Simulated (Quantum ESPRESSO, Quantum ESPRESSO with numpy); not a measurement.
# AgI: band edges, effective masses and transport, part 4 of 4

Aim: where do the bands of AgI have their extrema, how heavy are electrons and holes, and what Seebeck coefficient follows?

Quantum ESPRESSO 7.5; DFT PBE, scalar-relativistic, plane waves, PseudoDojo norm-conserving pseudopotentials, table sr-pbe-0.4.1-standard.

So far, gap on the ground-state mesh (eV): step 2 (a first look on a coarse mesh) 1.34; step 3 (ground state) 1.34.

The database entry behind the starting cell differs from later determinations by our own check (about 0.3 % short), so it need not match the best structure at ambient conditions.

## 6. Transport from the interpolated bands

The bands are interpolated by star functions and summed on a fine mesh. With rigid bands and one relaxation time τ, the Seebeck coefficient is free of τ and the conductivities scale with it.

This step: DFT PBE, scalar-relativistic, plane waves, PseudoDojo norm-conserving pseudopotentials, table sr-pbe-0.4.1-standard (Quantum ESPRESSO with numpy post-processing).

Numbers from this step:

```yaml
hole_density_of_states_mass_at_300_k: 2 m_e, all valleys
electron_density_of_states_mass_at_300_k: 0.175 m_e, all valleys; rough where light
gap_used: 1.339 eV
```

Rigid bands, constant relaxation time; rows that the mesh does not resolve are left out; x, y and z agree. Transport, by row, the first 40 of 45 rows:

| T (K) | doping (cm^-3, + holes) | mu - E_VBM (eV) | S x (uV/K) | sigma/tau x (1/(Ω m s)) | kappa_e/tau x (W/(m K s)) | S² sigma/tau x (W/(m K² s)) | R_H, B along z (cm³/C) | Lorenz number (1e-8 V²/K²) | conductivity mass (m_e) | minority/majority carriers | mean S with tau ~ 1/DOS (uV/K) |
| --- | --- | --- | --- | --- | --- | --- | --- | --- | --- | --- | --- |
| 300 | -1.00e21 | 2.434 | -10.4 | 5.40e19 | 3.96e14 | 5.80e9 | -0.00552 | 2.44 | 0.522 | 9.20e-43 | 4.5 |
| 300 | -3.00e20 | 1.979 | -16.6 | 2.43e19 | 1.77e14 | 6.73e9 | -0.0204 | 2.43 | 0.348 | 1.40e-34 | -1.8 |
| 300 | -1.00e20 | 1.701 | -29.3 | 1.06e19 | 7.64e13 | 9.07e9 | -0.0623 | 2.41 | 0.267 | 1.90e-29 | -9.3 |
| 300 | -3.00e19 | 1.519 | -57.3 | 3.86e18 | 2.68e13 | 1.27e10 | -0.209 | 2.31 | 0.219 | 7.20e-26 | -26 |
| 300 | -1.00e19 | 1.425 | -105.9 | 1.43e18 | 9.07e12 | 1.60e10 | -0.627 | 2.12 | 0.198 | 8.10e-24 | -71.5 |
| 300 | -1.00e18 | 1.328 | -270.6 | 1.53e17 | 8.58e11 | 1.12e10 | -6.25 | 1.87 | 0.185 | 3.50e-21 | -226.3 |
| 300 | -1.00e17 | 1.264 | -464.9 | 1.54e16 | 8.46e10 | 3.33e9 | -62.4 | 1.83 | 0.183 | 4.10e-19 | -418.4 |
| 300 | 1.00e17 | 0.1697 | 790.8 | 3.55e15 | 1.95e10 | 2.22e9 | 65.5 | 1.83 | 0.794 | 4.20e-19 | 739.7 |
| 300 | 1.00e18 | 0.1101 | 592.5 | 3.55e16 | 1.95e11 | 1.25e10 | 6.55 | 1.83 | 0.794 | 4.20e-21 | 541.5 |
| 300 | 3.00e18 | 0.0814 | 498 | 1.06e17 | 5.85e11 | 2.64e10 | 2.18 | 1.83 | 0.793 | 4.60e-22 | 447.3 |
| 300 | 1.00e19 | 0.0495 | 394.9 | 3.55e17 | 1.95e12 | 5.54e10 | 0.652 | 1.83 | 0.793 | 4.00e-23 | 345.3 |
| 300 | 3.00e19 | 0.0187 | 302.1 | 1.07e18 | 5.91e12 | 9.75e10 | 0.215 | 1.84 | 0.791 | 4.10e-24 | 255.2 |
| 300 | 1.00e20 | -0.0203 | 204 | 3.57e18 | 2.03e13 | 1.49e11 | 0.063 | 1.89 | 0.789 | 2.70e-25 | 164.1 |
| 300 | 3.00e20 | -0.0702 | 123.5 | 1.07e19 | 6.51e13 | 1.63e11 | 0.0203 | 2.03 | 0.792 | 1.30e-26 | 92 |
| 300 | 1.00e21 | -0.168 | 61.1 | 3.41e19 | 2.33e14 | 1.27e11 | 0.00577 | 2.28 | 0.827 | 8.90e-29 | 37.9 |
| 600 | -3.00e20 | 1.972 | -33.7 | 2.41e19 | 3.45e14 | 2.73e10 | -0.0205 | 2.39 | 0.351 | 1.90e-17 | -4 |
| 600 | -1.00e20 | 1.692 | -58.4 | 1.04e19 | 1.43e14 | 3.54e10 | -0.0626 | 2.3 | 0.271 | 1.30e-14 | -21 |
| 600 | -3.00e19 | 1.504 | -109 | 3.72e18 | 4.71e13 | 4.41e10 | -0.21 | 2.11 | 0.227 | 1.70e-12 | -61.1 |
| 600 | -1.00e19 | 1.398 | -178.7 | 1.34e18 | 1.57e13 | 4.28e10 | -0.631 | 1.96 | 0.21 | 3.90e-11 | -128.4 |
| 600 | -3.00e18 | 1.316 | -271.6 | 4.16e17 | 4.67e12 | 3.07e10 | -2.1 | 1.87 | 0.203 | 6.30e-10 | -219.7 |
| 600 | -1.00e18 | 1.253 | -362.9 | 1.40e17 | 1.55e12 | 1.84e10 | -6.31 | 1.84 | 0.201 | 6.40e-9 | -310.3 |
| 600 | -1.00e17 | 1.131 | -559.7 | 1.41e16 | 1.54e11 | 4.41e9 | -63 | 1.83 | 0.2 | 6.70e-7 | -506.7 |
| 600 | 1.00e17 | 0.3963 | 877.4 | 3.49e15 | 3.76e10 | 2.69e9 | 60.9 | 1.79 | 0.807 | 6.80e-7 | 830.1 |
| 600 | 1.00e18 | 0.2771 | 679 | 3.49e16 | 3.76e11 | 1.61e10 | 6.09 | 1.79 | 0.807 | 6.70e-9 | 632 |
| 600 | 3.00e18 | 0.2202 | 584.4 | 1.05e17 | 1.13e12 | 3.58e10 | 2.03 | 1.79 | 0.807 | 7.50e-10 | 537.5 |
| 600 | 1.00e19 | 0.1573 | 480.9 | 3.49e17 | 3.76e12 | 8.07e10 | 0.608 | 1.8 | 0.807 | 6.70e-11 | 434.2 |
| 600 | 3.00e19 | 0.0989 | 386.9 | 1.05e18 | 1.13e13 | 1.57e11 | 0.202 | 1.8 | 0.808 | 7.20e-12 | 340.6 |
| 600 | 1.00e20 | 0.0311 | 285.3 | 3.48e18 | 3.82e13 | 2.83e11 | 0.0602 | 1.83 | 0.81 | 5.80e-13 | 240.6 |
| 600 | 3.00e20 | -0.0413 | 196.8 | 1.04e19 | 1.18e14 | 4.01e11 | 0.0198 | 1.9 | 0.817 | 4.80e-14 | 155.1 |
| 600 | 1.00e21 | -0.1547 | 113.2 | 3.33e19 | 4.17e14 | 4.27e11 | 0.00571 | 2.08 | 0.846 | 1.60e-15 | 76.8 |
| 900 | -3.00e20 | 1.96 | -50.7 | 2.37e19 | 4.98e14 | 6.09e10 | -0.0206 | 2.34 | 0.357 | 1.40e-11 | -7.8 |
| 900 | -1.00e20 | 1.676 | -86.4 | 1.01e19 | 1.99e14 | 7.53e10 | -0.0631 | 2.19 | 0.28 | 1.70e-9 | -35.6 |
| 900 | -3.00e19 | 1.477 | -151.4 | 3.52e18 | 6.37e13 | 8.08e10 | -0.212 | 2.01 | 0.24 | 7.30e-8 | -93.8 |
| 900 | -1.00e19 | 1.353 | -230.2 | 1.25e18 | 2.14e13 | 6.62e10 | -0.636 | 1.9 | 0.225 | 1.10e-6 | -171.2 |
| 900 | -3.00e18 | 1.245 | -327.6 | 3.84e17 | 6.41e12 | 4.13e10 | -2.12 | 1.85 | 0.22 | 1.40e-5 | -268 |
| 900 | -1.00e18 | 1.155 | -420.2 | 1.29e17 | 2.15e12 | 2.28e10 | -6.36 | 1.85 | 0.218 | 1.40e-4 | -360.5 |
| 900 | -1.00e17 | 0.9756 | -609.8 | 1.32e16 | 3.72e11 | 4.90e9 | -62.2 | 3.13 | 0.217 | 0.014 | -556.6 |
| 900 | 1.00e17 | 0.6431 | 832.5 | 3.60e15 | 6.26e11 | 2.50e9 | 40.8 | 19.3 | 0.793 | 0.014 | -318.5 |
| 900 | 1.00e18 | 0.4655 | 730.5 | 3.38e16 | 6.10e11 | 1.80e10 | 5.85 | 2 | 0.834 | 1.40e-4 | 646 |
| 900 | 3.00e18 | 0.3802 | 636.8 | 1.01e17 | 1.67e12 | 4.11e10 | 1.96 | 1.83 | 0.835 | 1.60e-5 | 583.2 |

Mean of the diagonal. Seebeck coefficient against p-type doping:

| p-type doping (cm^-3) | 300 K (μV/K) | 600 K (μV/K) | 900 K (μV/K) |
| --- | --- | --- | --- |
| 1.0e17 | 791 | 877 | 832 |
| 1.0e18 | 592 | 679 | 730 |
| 3.0e18 | 498 | 584 | 637 |
| 1.0e19 | 395 | 481 | 533 |
| 3.0e19 | 302 | 387 | 439 |
| 1.0e20 | 204 | 285 | 337 |
| 3.0e20 | 124 | 197 | 246 |
| 1.0e21 | 61.1 | 113 | 155 |

Table of density of states by energy, zero at the valence-band maximum; read off at these points:

| energy (eV) | density of states (states/eV/cell) |
| --- | --- |
| -1.5 | 2.94 |
| -1.4 | 2.86 |
| -1.3 | 2.81 |
| -1.2 | 2.76 |
| -1.1 | 2.68 |
| -1.0 | 2.71 |
| -0.9 | 2.68 |
| -0.8 | 2.65 |
| -0.7 | 2.16 |
| -0.6 | 1.64 |
| -0.5 | 1.35 |
| -0.4 | 1.12 |
| -0.3 | 0.869 |
| -0.2 | 0.713 |
| -0.1 | 0.422 |
| 0.0 | 0.035 |
| 0.1 | 0 |
| 0.2 | 0 |
| 0.3 | 0 |
| 0.4 | 0 |
| 0.5 | 0 |
| 0.6 | 0 |
| 0.7 | 0 |
| 0.8 | 0 |
| 0.9 | 0 |
| 1.0 | 0 |
| 1.1 | 0 |
| 1.2 | 0 |
| 1.3 | 0 |
| 1.4 | 0.00900 |
| 1.5 | 0.018 |
| 1.6 | 0.03 |
| 1.7 | 0.0320 |
| 1.8 | 0.049 |
| 1.9 | 0.0550 |
| 2.0 | 0.071 |
| 2.1 | 0.07 |
| 2.2 | 0.091 |
| 2.3 | 0.117 |
| 2.4 | 0.130 |
| 2.5 | 0.189 |
| 2.6 | 0.225 |
| 2.7 | 0.31 |
| 2.8 | 0.613 |

Settings: bands on 18×18×18 points, 1247 star functions (5 a point), sums on 108×108×108; no shift of the gap.

The thermal density-of-states mass of electrons, 0.17 mₑ, agrees with 0.17 mₑ from the curvature and the valley count.

## 7. What came out

```json
{
  "gap": "1.339 eV, direct",
  "valence-band maximum": "Γ",
  "conduction-band minimum": "Γ",
  "electron masses (mₑ)": "0.167, 0.167, 0.167",
  "hole masses along [100], from the top branch down (mₑ)": "0.706, 0.706, 0.205",
  "hole masses along [111], from the top branch down (mₑ)": "1.4, 1.4, 0.159",
  "Seebeck coefficient at 300 K, n-type 1e19 cm⁻³ (x, y, z)": "-106, -106, -106 µV/K",
  "Seebeck coefficient at 300 K, p-type 1e19 cm⁻³ (x, y, z)": "395, 395, 395 µV/K"
}
```

AgI has a direct gap of 1.34 eV at this level, from Γ to Γ, with conductivity masses of 0.17 mₑ (from the curvature) for electrons and 0.79 mₑ (thermal average) for holes. The conduction valley is nearly isotropic. The valence top is 3-fold degenerate, so holes have several branches whose masses depend on direction. Spin–orbit coupling, left out here, would split a branch off, which lowers the hole density of states and the p-type Seebeck coefficient. At 1e20 cm⁻³ and 300 K the power factor over τ is larger for holes, by a factor of 16; equal relaxation times are assumed, which favours heavy bands. In a two-band k·p picture mₑ/m* = 1 + E_P/E_g, which gives a Kane energy of 7 eV: the mass scales with the gap, so a level that opens the gap makes the electrons heavier. Between 1e17 and 1e18 cm⁻³ the Seebeck coefficient of holes falls by 198 µV/K, the (k/e) ln 10 = 198 µV/K a decade of a non-degenerate gas. Semilocal functionals usually give gaps that are too small, and light masses that are too light along with them. Spin–orbit coupling is left out, which can shift and split bands of the heavier elements.

Measured cost of this study's runs, whether or not they are used above (Quantum ESPRESSO's pw.x, PBE, AgI, 2 atoms, cutoff 82 Ry), all on 4 MPI ranks of Arm Neoverse V2, shared host:

| run | k-mesh | dense mesh | wall time |
| --- | --- | --- | --- |
| SCF | 6×6×6 | – | 6.3 s |
| SCF | 8×8×8 | – | 14 s |
| states at fixed density | 18×18×18 | 18×18×18 | 45 s |
| bands at fixed density | – | – | 24 s |

Each time is that of one step. Some steps read the files of earlier runs, which need not all be listed here.

[Launcher and loader lines and one remark on files are left out of these logs.]

[Logs are printed without paths, hosts, clocks, repeated set-up lines and the standing remarks that a program may print on its own settings, such as how far it seeks lower states.]

[Hosts, paths, dates, database ids (printed as entryN), source tags and the programs' standing remarks are cut or masked in the printed files.]
